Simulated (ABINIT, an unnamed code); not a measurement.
# A GW run on WS2 (Tungstenite) in ABINIT, with inputs changed, part 2 of 2

What do changed inputs do to GW on WS2 (Tungstenite)?

ABINIT 10.8.3; PBE and many-body steps on it, plane waves. Known limits of the many-body steps: not at the basis limit; no spin-orbit coupling; coarse k mesh.

So far. Step 2 (Screening, 3×3×1 mesh, 127 bands, screening to 114.3 eV): Local fields lower ε∞ by 11 %. On a Γ-centred mesh this coarse the value itself is usually too large, while a short band sum pulls it down. Step 3 (Base): The gap on the mesh goes from 1.17 eV to 1.88 eV, a correction of +0.71 eV.

The database entry behind the starting cell differs from later determinations by our own check (an axis about 1.4 % long against later determinations), so it need not match the best structure at ambient conditions.

## 4. Scissors in G

Level of this step: G0W0 on PBE, plane waves, norm-conserving pseudopotentials (ABINIT).

run.abi

```
acell 3*1.0 Angstrom
rprim 
  3.179999999980 0.000000000005 0.000000000000
  -1.589999999994 2.753960784015 0.000000000000
  0.000000000000 0.000000000000 12.500000000000
ntypat 2
znucl 74 16
natom 6
typat 1 1 2 2 2 2
xred 
  0.333333333333 0.666666666667 0.250000000000
  0.666666666667 0.333333333333 0.750000000000
  0.333333333333 0.666666666667 0.625000000000
  0.666666666667 0.333333333333 0.125000000000
  0.333333333333 0.666666666667 0.875000000000
  0.666666666667 0.333333333333 0.375000000000
pp_dirpath "pseudos"
pseudos "W.upf, S.upf"
ecut 31
ngkpt 3 3 1
nshiftk 1
shiftk 0 0 0
kptopt 1
chksymbreak 0
istwfk *1
occopt 1
irdwfk 1
optdriver 4
nband 127
gwcalctyp 0
ecutsigx 31
symsigma 1
nkptgw 2
kptgw 
  0.0000000000 0.0000000000 0.0000000000
  0.3333333333 0.3333333333 0.0000000000
bdgw 
  25 28
  25 28
ecuteps 4.2
irdscr 1
ppmodel 1
mbpt_sciss 1.0 eV
indata_prefix "in"
outdata_prefix "out"
tmpdata_prefix "tmp"
```

Run with:

```bash
$ OMP_NUM_THREADS=1 mpirun -n 4 abinit run.abi > log
```

Output:

```text
.Version 10.8.3 of ABINIT. v10.8.2 released Aug 2026.

 Symmetries : space group P6_3/m m c (#194); Bravais hP (primitive hexag.)
[... echo of the input left out ...]
== DATASET  1 ==================================================================
-   mpi_nproc: 4, omp_nthreads: 1 (-1 if OMP is not activated)

--- !DatasetInfo
iteration_state: {dtset: 1, }
dimensions: {natom: 6, nkpt: 3, mband: 127, nsppol: 1, nspinor: 1, nspden: 1, mpw: 6137, }
cutoff_energies: {ecut:  31.0, pawecutdg:  -1.0, }
electrons: {nelect:   5.20000000E+01, charge:   0.00000000E+00, occopt:   1.00000000E+00, tsmear:   1.00000000E-02, }

 SIGMA: Calculation of the GW corrections

 Based on a program developped by R.W. Godby, V. Olevano, G. Onida, and L. Reining.
 Incorporated in ABINIT by V. Olevano, G.-M. Rignanese, and M. Torrent.
.Using double precision arithmetic ; gwpc =  8

[... cell and pseudopotentials left out ...]
--------------------------------------------------------------------------------

 ==== K-mesh for the wavefunctions ====
 Number of points in the irreducible wedge :     3
[... list of points left out ...]
 Together with 24 symmetry operations and time-reversal symmetry
 yields     9 points in the full Brillouin Zone.

 ==== Q-mesh for screening function ====
 Number of points in the irreducible wedge :     3
[... list of points left out ...]
 Together with 24 symmetry operations and time-reversal symmetry
 yields     9 points in the full Brillouin Zone.

 vcoul_init : cutoff-mode = AUXILIARY_FUNCTION
 q-points for optical limit:   1
     1)      0.000010    0.000020    0.000030
 setmesh: FFT mesh size selected  =    27x   27x  120
          total number of points  =        87480

 Number of electrons calculated from density =   52.0000; Expected =   52.0000
[...]
max omega for Sigma on real axis  [eV]           0.00
 zcut for avoiding poles [eV]                     0.10
 scissor energy [eV]                              1.00

 EPSILON^-1 parameters (SCR file):
 dimension of the eps^-1 matrix on file            303
 dimension of the eps^-1 matrix used               303
 number of plane-waves for wavefunctions          6137
 number of bands                                   127
 number of q-points in IBZ                           3
 number of frequencies                               2
 number of real frequencies                          1
 number of imag frequencies                          1

 matrix elements of self-energy operator (all in [eV])

 Perturbative Calculation

--- !SelfEnergy_ee
iteration_state: {dtset: 1, }
kpoint     : [   0.000,    0.000,    0.000, ]
spin       : 1
KS_gap     :    2.245
QP_gap     :    2.865
Delta_QP_KS:    0.619
data: !SigmaeeData |
     Band     E0 <VxcDFT>   SigX SigC(E0)      Z dSigC/dE  Sig(E)    E-E0       E
       25   7.984 -14.390 -15.587   1.520   0.791  -0.264 -14.134   0.255   8.239
       26   9.072 -15.531 -16.377   1.346   0.788  -0.269 -15.137   0.394   9.466
       27  11.317 -15.192 -10.304  -3.870   0.790  -0.266 -14.178   1.014  12.331
[...]
--- !SelfEnergy_ee
iteration_state: {dtset: 1, }
kpoint     : [   0.333,    0.333,    0.000, ]
spin       : 1
KS_gap     :    1.737
QP_gap     :    2.580
Delta_QP_KS:    0.843
data: !SigmaeeData |
     Band     E0 <VxcDFT>   SigX SigC(E0)      Z dSigC/dE  Sig(E)    E-E0       E
[...]
27  10.247 -16.292 -11.224  -3.817   0.788  -0.268 -15.094   1.198  11.445
       28  10.247 -16.292 -11.224  -3.817   0.788  -0.268 -15.094   1.198  11.445

== END DATASET(S) ==============================================================
================================================================================

 -outvars: echo values of variables after computation  --------
           etotal      0.0000000000E+00
            nband         127
             nkpt           3
          spgroup         194
 [... the other variables as echoed above ...]

 Calculation completed.
```

Hardware: 4 MPI ranks of Arm Neoverse V2, shared host.

This step gave:

```
G0W0 gap on the points computed              : 1.979 eV
starting gap on the mesh                     : 1.175 eV
k of the valence top                         : 0, 0, 0
k of the conduction bottom                   : 0.3333, 0.3333, 0
Z at the valence top                         : 0.788
Z at the conduction bottom                   : 0.788
least direct G0W0 gap on the computed points : 2.58 eV
```

## 5. Another k mesh than the file's

run.abi, as its differences from that of step 4:

```diff
@@ -19,3 +19,3 @@
 ecut 31
-ngkpt 3 3 1
+ngkpt 4 4 2
 nshiftk 1
@@ -42,3 +42,2 @@
 ppmodel 1
-mbpt_sciss 1.0 eV
 indata_prefix "in"
```

Output:

```text
.Version 10.8.3 of ABINIT. v10.8.2 released Aug 2026.

 Symmetries : space group P6_3/m m c (#194); Bravais hP (primitive hexag.)
================================================================================
 Values of the parameters that define the memory need of the present run
     intxc =       0    ionmov =       0      iscf =       7    lmnmax =       8
     lnmax =       8     mgfft =     120  mpssoang =       4    mqgrid =    5921
     natom =       6  nloc_mem =       1    nspden =       1   nspinor =       1
    nsppol =       1      nsym =      24    n1xccc =    2501    ntypat =       2
    occopt =       1   xclevel =       2
-    mband =         127        mffmem =           1         mkmem =           2
       mpw =        6137          nfft =      122880          nkpt =           8
================================================================================
  Rough estimation (10% accuracy) of disk space for files :
================================================================================

--------------------------------------------------------------------------------
------------- Echo of variables that govern the present computation ------------
--------------------------------------------------------------------------------
 -outvars: echo values of preprocessed input variables --------
            acell      1.8897261259E+00  1.8897261259E+00  1.8897261259E+00 Bohr

             bdgw          25      28      25      28
      chksymbreak           0
             ecut      3.10000000E+01 Hartree
          ecuteps      4.20000000E+00 Hartree
         ecutsigx      3.10000000E+01 Hartree
          ecutwfn      3.10000000E+01 Hartree
-          fftalg         312
           irdscr           1
           irdwfk           1

[...]
.Using double precision arithmetic ; gwpc =  8

 Real(R)+Recip(G) space primitive vectors, cartesian coordinates (Bohr,Bohr^-1):
 R(1)=  6.0093291  0.0000000  0.0000000  G(1)=  0.1664079  0.0960757  0.0000000
 R(2)= -3.0046645  5.2042316  0.0000000  G(2)=  0.0000000  0.1921513  0.0000000
 R(3)=  0.0000000  0.0000000 23.6215766  G(3)=  0.0000000  0.0000000  0.0423342
 Unit cell volume ucvol=  7.3873978E+02 bohr^3
 Angles (23,13,12)=  9.00000000E+01  9.00000000E+01  1.20000000E+02 degrees

--- Pseudopotential description ------------------------------------------------
- W Generated using ONCVPSP code by D. R. Hamann
- 74.00000  14.00000  171031                  znucl, zion, pspdat
12 -101130 3 -1 1396                          pspcod,pspxc,lmax,lloc,mmax
     nproj     2     2     2     2
  pspatm : epsatm=   11.70739509
         --- l  ekb(1:nproj) -->
[...]
pspatm: atomic psp has been read  and splines computed

- S Generated using ONCVPSP code by D. R. Hamann
- 16.00000   6.00000  171031                  znucl, zion, pspdat
12 -101130 2 -1 1146                          pspcod,pspxc,lmax,lloc,mmax
     nproj     2     2     2     0
  pspatm : epsatm=    9.01821529
         --- l  ekb(1:nproj) -->
[...]
1    3.227080    0.887329
             2   -3.547662   -0.986524
 pspatm: atomic psp has been read  and splines computed

   3.09335787E+03                                ecore*ucvol(ha*bohr**3)
--------------------------------------------------------------------------------

--- !ERROR
message: |
    Cannot continue, basic dimensions/parameters reported in the header do not agree with input file.
    Check consistency between the content of the WFK external file and the input file.

--- !ERROR
message: |
    Cannot continue, basic dimensions/parameters reported in the header do not agree with input file.
    Check consistency between the content of the WFK external file and the input file.

--- from the log ---
Cannot continue, basic dimensions/parameters reported in the header do not agree with input file.
    Check consistency between the content of the WFK external file and the input file.
```

The job ended (4 MPI ranks).

The run stopped with an error.

The program's words: Cannot continue, basic dimensions/parameters reported in the header do not agree with input file. Check consistency between the content of the WFK external file and the input file.

The fault put into this input: another k mesh than the file's.

## 6. Side by side

| run | mesh | bands | screening cutoff (eV) | DFT gap (eV) | gap on the mesh (eV) | direct (eV) | ε∞ used |
| --- | --- | --- | --- | --- | --- | --- | --- |
| base | 3×3×1 | 127 | 114.3 | 1.175 | 1.883 | 2.477 | 18.08 |
| scissors in G | 3×3×1 | 127 | 114.3 | 1.175 | 1.979 | 2.580 | 18.08 |

## 7. Results

```
base          : 1.883 eV
scissors in G : 1.979 eV
known limits  : not at the basis limit; no spin-orbit coupling; coarse k mesh
```

What this shows: Scissors in G: +0.096 eV against base (keys changed: mbpt_sciss). Bands and cutoff are finite, so the gap is not at the basis limit. The miss can reach some tenths of an eV and take either sign; the mesh is an error of its own. In the G0W0 runs levels were corrected at 2 k points alone, so a gap called «on the mesh» is the least over those, and an edge elsewhere would be missed. A denser mesh or path gives a starting gap of 1.05 eV: the GW mesh misses a band edge, so its gaps are not the fundamental one. The 3×3×1 mesh is coarse for this cell, which bears on the long-range parts of exchange and screening. The many-body steps are scalar-relativistic: spin-orbit coupling is not in them.

[Paths, hosts, dates, memory and timing lines, banners, echoed tables and standing remarks are left out of the program output.]

[Logs are printed without paths, hosts, clocks, repeated set-up lines and the standing remarks that a program may print on its own settings, such as how far it seeks lower states.]

[Runs of the session that timed out or met a known fault of the program may be left out.]

[Hosts, paths, dates, database ids (printed as entryN), source tags and the programs' standing remarks are cut or masked in the printed files.]

[G0W0 gaps are taken among the corrected bands and points alone; a level outside them can change the order at an edge.]

[Where the unnamed code stands beside ABINIT at settings called matched, ABINIT's density can come from a denser mesh and the files from another edition; pairs whose starting gaps differed by over 0.03 eV were left out, so agreement reads better than it is.]
